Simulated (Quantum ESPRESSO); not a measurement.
# AgBr: optical spectrum from first principles

Wanted: where AgBr starts to absorb, how strongly, and its refractive index. The cell comes from an older database entry, whose edges can differ from later determinations, mostly by under a per cent.

Method: DFT, PBE, plane waves with norm-conserving potentials (PseudoDojo), scalar-relativistic, independent-particle optical response without local fields and without the non-local commutator, in Quantum ESPRESSO 7.5.

The database entry behind the starting cell differs from later determinations by our own check (about 0.6 % short of the room-temperature cell), so it need not match the best structure at ambient conditions.

**1. The starting structure**

Symmetry: Fm-3m, No. 225, cubic system. The conventional cell has a = 5.740 Å, b = 5.740 Å, c = 5.740 Å, α = 90.00°, β = 90.00°, γ = 90.00°. Ag has 6 Br at 2.87 Å nearest. Br has 6 Ag at 2.87 Å nearest. Farther neighbours and most contacts between anions are not listed.

**2. Ground state**

First the ground state: is it a metal or has it a gap?

This step: DFT, PBE, plane waves with norm-conserving potentials (PseudoDojo), scalar-relativistic, ground state (Quantum ESPRESSO 7.5).

The input, scf.in:

```
&control
  calculation = 'scf'
  prefix = 'x'
  outdir = './tmp'
  pseudo_dir = './'
  verbosity = 'high'
/
&system
  ibrav = 0
  nat = 2
  ntyp = 2
  ecutwfc = 90
  occupations = 'smearing'
  smearing = 'fd'
  degauss = 0.003675
  nbnd = 17
/
&electrons
  conv_thr = 1e-09
  electron_maxstep = 100
/
ATOMIC_SPECIES
  Ag 1.0 Ag.upf
  Br 1.0 Br.upf
CELL_PARAMETERS angstrom
  0.000000000000 2.870150000000 2.870150000000
  2.870150000000 0.000000000000 2.870150000000
  2.870150000000 2.870150000000 0.000000000000
ATOMIC_POSITIONS crystal
  Ag 0.000000000000 0.000000000000 0.000000000000
  Br 0.500000000000 0.500000000000 0.500000000000
K_POINTS automatic
  7 7 7 0 0 0
```

Launch:

```bash
$ mpirun -n 4 pw.x -nk 4 -in scf.in
```

Output:

```text
for quantum simulation of materials; please cite

     using ibrav=0 with symmetry is DISCOURAGED, use correct ibrav instead

     G-vector sticks info
     --------------------
     sticks:   dense  smooth     PW     G-vecs:    dense   smooth      PW
     Sum        1459    1459    421                36685    36685    5769

     Using Slab Decomposition

     bravais-lattice index     =            0
     lattice parameter (alat)  =       7.6704  a.u.
     unit-cell volume          =     319.1100 (a.u.)^3
     number of atoms/cell      =            2
     number of atomic types    =            2
     number of electrons       =        26.00
     number of Kohn-Sham states=           17
     kinetic-energy cutoff     =      90.0000  Ry
     charge density cutoff     =     360.0000  Ry
     scf convergence threshold =      1.0E-09
     mixing beta               =       0.7000
     number of iterations used =            8  plain     mixing
     Exchange-correlation= PBE
                           (   1   4   3   4   0   0   0)

     celldm(1)=   7.670408  celldm(2)=   0.000000  celldm(3)=   0.000000
     celldm(4)=   0.000000  celldm(5)=   0.000000  celldm(6)=   0.000000

     crystal axes: (cart. coord. in units of alat)
               a(1) = (   0.000000   0.707107   0.707107 )
               a(2) = (   0.707107   0.000000   0.707107 )
               a(3) = (   0.707107   0.707107   0.000000 )

     reciprocal axes: (cart. coord. in units 2 pi/alat)
               b(1) = ( -0.707107  0.707107  0.707107 )
               b(2) = (  0.707107 -0.707107  0.707107 )
               b(3) = (  0.707107  0.707107 -0.707107 )

     ./Ag.upf
     Pseudo is Norm-conserving + core correction, Zval = 19.0
     Generated using ONCVPSP code by D. R. Hamann
     Using radial grid of 1538 points,  6 beta functions with:
                l(1) =   0
                l(2) =   0
                l(3) =   1
                l(4) =   1
                l(5) =   2
                l(6) =   2

     ./Br.upf
     Pseudo is Norm-conserving + core correction, Zval =  7.0
     Generated using ONCVPSP code by D. R. Hamann
     Using radial grid of 1098 points,  6 beta functions with:
                l(1) =   0
                l(2) =   0
                l(3) =   1
                l(4) =   1
                l(5) =   2
                l(6) =   2

     atomic species   valence    mass     pseudopotential
     Ag               19.00     1.00000     Ag( 1.00)
     Br                7.00     1.00000     Br( 1.00)

     48 Sym. Ops., with inversion, found

                                    s                        frac. trans.

     [... symmetry matrices left out ...]
   Cartesian axes

     site n.     atom                  positions (alat units)
         1        Ag     tau(   1) = (   0.0000000   0.0000000   0.0000000  )
         2        Br     tau(   2) = (   0.7071068   0.7071068   0.7071068  )

   Crystallographic axes

     site n.     atom                  positions (cryst. coord.)
         1        Ag     tau(   1) = (  0.0000000  0.0000000  0.0000000  )
         2        Br     tau(   2) = (  0.5000000  0.5000000  0.5000000  )

     number of k points=    20  Fermi-Dirac smearing, width (Ry)=  0.0037
                       cart. coord. in units 2pi/alat
        k(    1) = (   0.0000000   0.0000000   0.0000000), wk =   0.0058309
        k(    2) = (   0.1010153   0.1010153  -0.1010153), wk =   0.0466472
        k(    3) = (   0.2020305   0.2020305  -0.2020305), wk =   0.0466472
        k(    4) = (   0.3030458   0.3030458  -0.3030458), wk =   0.0466472
        k(    5) = (   0.2020305  -0.0000000   0.0000000), wk =   0.0349854
        k(    6) = (   0.3030458   0.1010153  -0.1010153), wk =   0.1399417
        k(    7) = (   0.4040610   0.2020305  -0.2020305), wk =   0.1399417
        k(    8) = (  -0.2020305  -0.4040610   0.4040610), wk =   0.1399417
        k(    9) = (  -0.1010153  -0.3030458   0.3030458), wk =   0.1399417
        k(   10) = (  -0.0000000  -0.2020305   0.2020305), wk =   0.0699708
        k(   11) = (   0.4040610  -0.0000000   0.0000000), wk =   0.0349854
        k(   12) = (   0.5050763   0.1010153  -0.1010153), wk =   0.1399417
        k(   13) = (  -0.1010153  -0.5050763   0.5050763), wk =   0.1399417
        k(   14) = (   0.0000000  -0.4040610   0.4040610), wk =   0.0699708
        k(   15) = (   0.6060915  -0.0000000   0.0000000), wk =   0.0349854
        k(   16) = (  -0.0000000  -0.6060915   0.6060915), wk =   0.0699708
[...]
cryst. coord.
[...]
k(   13) = (  -0.0000000   0.2857143  -0.4285714), wk =   0.1399417
        k(   14) = (  -0.0000000   0.2857143  -0.2857143), wk =   0.0699708
        k(   15) = (   0.0000000   0.4285714   0.4285714), wk =   0.0349854
        k(   16) = (   0.0000000   0.4285714  -0.4285714), wk =   0.0699708
        k(   17) = (   0.1428571   0.2857143   0.4285714), wk =   0.1399417
        k(   18) = (   0.1428571   0.2857143  -0.4285714), wk =   0.2798834
        k(   19) = (   0.1428571   0.4285714  -0.4285714), wk =   0.1399417
        k(   20) = (   0.1428571   0.4285714  -0.2857143), wk =   0.1399417

     Dense  grid:    36685 G-vectors     FFT dimensions: (  48,  48,  48)

     Initial potential from superposition of free atoms

     starting charge      25.9995, renormalised to      26.0000
     Starting wfcs are   14 randomized atomic wfcs +    3 random wfcs

     Self-consistent Calculation

     iteration #  1     ecut=    90.00 Ry     beta= 0.70
     Davidson diagonalization with overlap

            59 MiB given to the printing process from OS
            32 MiB allocation reported by mallinfo(arena+hblkhd)
------------------
     ethr =  1.00E-02,  avg # of iterations =  4.0

     Threshold (ethr) on eigenvalues was too large:
     Diagonalizing with lowered threshold

     Davidson diagonalization with overlap

            65 MiB given to the printing process from OS
            35 MiB allocation reported by mallinfo(arena+hblkhd)
------------------
     ethr =  1.02E-04,  avg # of iterations =  3.0

     total energy              =    -341.53828103 Ry
     estimated scf accuracy    <       0.02633376 Ry

     iteration #  2     ecut=    90.00 Ry     beta= 0.70
     Davidson diagonalization with overlap

            76 MiB given to the printing process from OS
            42 MiB allocation reported by mallinfo(arena+hblkhd)
------------------
     ethr =  1.01E-04,  avg # of iterations =  2.0

     total energy              =    -341.54552844 Ry
     estimated scf accuracy    <       0.01996297 Ry

     iteration #  3     ecut=    90.00 Ry     beta= 0.70
     Davidson diagonalization with overlap

            78 MiB given to the printing process from OS
            43 MiB allocation reported by mallinfo(arena+hblkhd)
------------------
     ethr =  7.68E-05,  avg # of iterations =  2.0

     total energy              =    -341.54991005 Ry
     estimated scf accuracy    <       0.00020359 Ry

     iteration #  4     ecut=    90.00 Ry     beta= 0.70
     Davidson diagonalization with overlap

            79 MiB given to the printing process from OS
            44 MiB allocation reported by mallinfo(arena+hblkhd)
------------------
     ethr =  7.83E-07,  avg # of iterations =  2.0

     total energy              =    -341.54996143 Ry
     estimated scf accuracy    <       0.00001895 Ry

     iteration #  5     ecut=    90.00 Ry     beta= 0.70
     Davidson diagonalization with overlap

            80 MiB given to the printing process from OS
            45 MiB allocation reported by mallinfo(arena+hblkhd)
------------------
     ethr =  7.29E-08,  avg # of iterations =  2.0

     total energy              =    -341.54996396 Ry
     estimated scf accuracy    <       0.00000033 Ry

     iteration #  6     ecut=    90.00 Ry     beta= 0.70
     Davidson diagonalization with overlap

            81 MiB given to the printing process from OS
            46 MiB allocation reported by mallinfo(arena+hblkhd)
------------------
     ethr =  1.27E-09,  avg # of iterations =  2.2

     total energy              =    -341.54996405 Ry
     estimated scf accuracy    <       0.00000002 Ry

     iteration #  7     ecut=    90.00 Ry     beta= 0.70
     Davidson diagonalization with overlap

            82 MiB given to the printing process from OS
            48 MiB allocation reported by mallinfo(arena+hblkhd)
------------------
     ethr =  7.24E-11,  avg # of iterations =  2.4

     total energy              =    -341.54996406 Ry
     estimated scf accuracy    <          2.4E-09 Ry

     iteration #  8     ecut=    90.00 Ry     beta= 0.70
     Davidson diagonalization with overlap

            83 MiB given to the printing process from OS
            49 MiB allocation reported by mallinfo(arena+hblkhd)
------------------
     ethr =  9.29E-12,  avg # of iterations =  2.0

     End of self-consistent calculation

          k = 0.0000 0.0000 0.0000 (  4645 PWs)   bands (ev):

   -81.8989 -45.4207 -45.4207 -45.4207  -6.8403   5.4482   5.4482   5.4482
     5.4488   5.4488   6.3117   6.3117   6.3117   8.9163  18.1713  18.1713
    18.1713

     occupation numbers
     1.0000   1.0000   1.0000   1.0000   1.0000   1.0000   1.0000   1.0000
     1.0000   1.0000   1.0000   1.0000   1.0000   0.0035   0.0000   0.0000
     0.0000

          k = 0.1010 0.1010-0.1010 (  4606 PWs)   bands (ev):

   -81.8989 -45.4210 -45.4207 -45.4207  -6.7618   4.9688   4.9698   4.9698
     5.5037   5.5037   5.9369   6.8798   6.8798   9.9599  16.5997  17.6440
    17.6440

     occupation numbers
     1.0000   1.0000   1.0000   1.0000   1.0000   1.0000   1.0000   1.0000
     1.0000   1.0000   1.0000   1.0000   1.0000   0.0000   0.0000   0.0000
     0.0000

          k = 0.2020 0.2020-0.2020 (  4615 PWs)   bands (ev):

   -81.8988 -45.4217 -45.4208 -45.4208  -6.5757   3.8180   4.4143   4.4143
     5.6320   5.6320   5.9606   7.6569   7.6569  11.4355  15.1376  16.1292
    16.1292

     occupation numbers
     1.0000   1.0000   1.0000   1.0000   1.0000   1.0000   1.0000   1.0000
     1.0000   1.0000   1.0000   1.0000   1.0000   0.0000   0.0000   0.0000
     0.0000

     [... further k points left out ...]

     the Fermi energy is     8.6336 ev

!    total energy              =    -341.54996406 Ry
     estimated scf accuracy    <          4.3E-10 Ry
     smearing contrib. (-TS)   =      -0.00000129 Ry
     internal energy E=F+TS    =    -341.54996277 Ry

     The total energy is F=E-TS. E is the sum of the following terms:
     one-electron contribution =    -189.21890711 Ry
     hartree contribution      =     104.42378651 Ry
     xc contribution           =     -56.74162051 Ry
     ewald contribution        =    -200.01322165 Ry

     convergence has been achieved in   8 iterations

     XML data file, charge density, pseudopotentials, collected wavefunctions

                                        0.00s GPU  (     162 calls)

=------------------------------------------------------------------------------=
   JOB DONE.
=------------------------------------------------------------------------------=
```

Run time: 6.2 s. Hardware: 4 MPI ranks of Arm Neoverse V2, shared host; peak memory 0.08 GiB; 25 s of CPU time.

Numbers from this step:

| Quantity | Value |
| --- | --- |
| total energy | -341.5 Ry |
| gap on the k-mesh | 0.7452 eV |
| direct gap on the mesh | 2.605 eV |

There is a gap, 0.75 eV on this mesh (points off the mesh can give less), so no carriers' term is needed.

[end of part 1 of 3]

[Machine, clock, banner and «Message from routine» lines are left out of the logs.]

[Logs are printed without paths, hosts, clocks, repeated set-up lines and the standing remarks that a program may print on its own settings, such as how far it seeks lower states.]

[Hosts, paths, dates, database ids (printed as entryN), source tags and the programs' standing remarks are cut or masked in the printed files.]
